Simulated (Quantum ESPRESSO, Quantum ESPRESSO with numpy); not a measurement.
Computed results, one entry a study.

```
! title: Band extrema and thermoelectric coefficients of CdF2
! method: DFT LDA, scalar-relativistic, plane waves, GBRV ultrasoft pseudopotentials
! program: Quantum ESPRESSO 7.5 and Quantum ESPRESSO with numpy post-processing
! settings of one run: cutoff 45 Ry, 6×6×6 k-mesh, fixed occupations, SCF threshold 1.00e-11 Ry
! cost: 8 runs, 59 s in all on 4 MPI ranks of Arm Neoverse V1, shared host (the runs of this entry)
! notes: Semilocal functionals usually give gaps that are too small, and light masses that are too light along with them. Spin–orbit coupling is left out, which can shift and split bands of the heavier elements.
! gap: 2.913 eV, indirect
! valence-band maximum: W
! conduction-band minimum: Γ
! electron masses (mₑ): 0.366, 0.366, 0.366
! hole masses (mₑ): 2.18, 2.18, 6.41
! hole valleys: 6
! Seebeck coefficient at 300 K, n-type 1e19 cm⁻³ (x, y, z): -179, -179, -179 µV/K
! Seebeck coefficient at 300 K, p-type 1e19 cm⁻³ (x, y, z): 604, 604, 604 µV/K
CELL_PARAMETERS angstrom
0.00000 2.65375 2.65375
2.65375 0.00000 2.65375
2.65375 2.65375 0.00000
ATOMIC_POSITIONS crystal
Cd 0.00000 0.00000 0.00000
F 0.25000 0.25000 0.25000
F 0.75000 0.75000 0.75000
```

[Launcher and loader lines and one remark on files are left out of these logs.]

[Logs are printed without paths, hosts, clocks, repeated set-up lines and the standing remarks that a program may print on its own settings, such as how far it seeks lower states.]

[Hosts, paths, dates, database ids (printed as entryN), source tags and the programs' standing remarks are cut or masked in the printed files.]
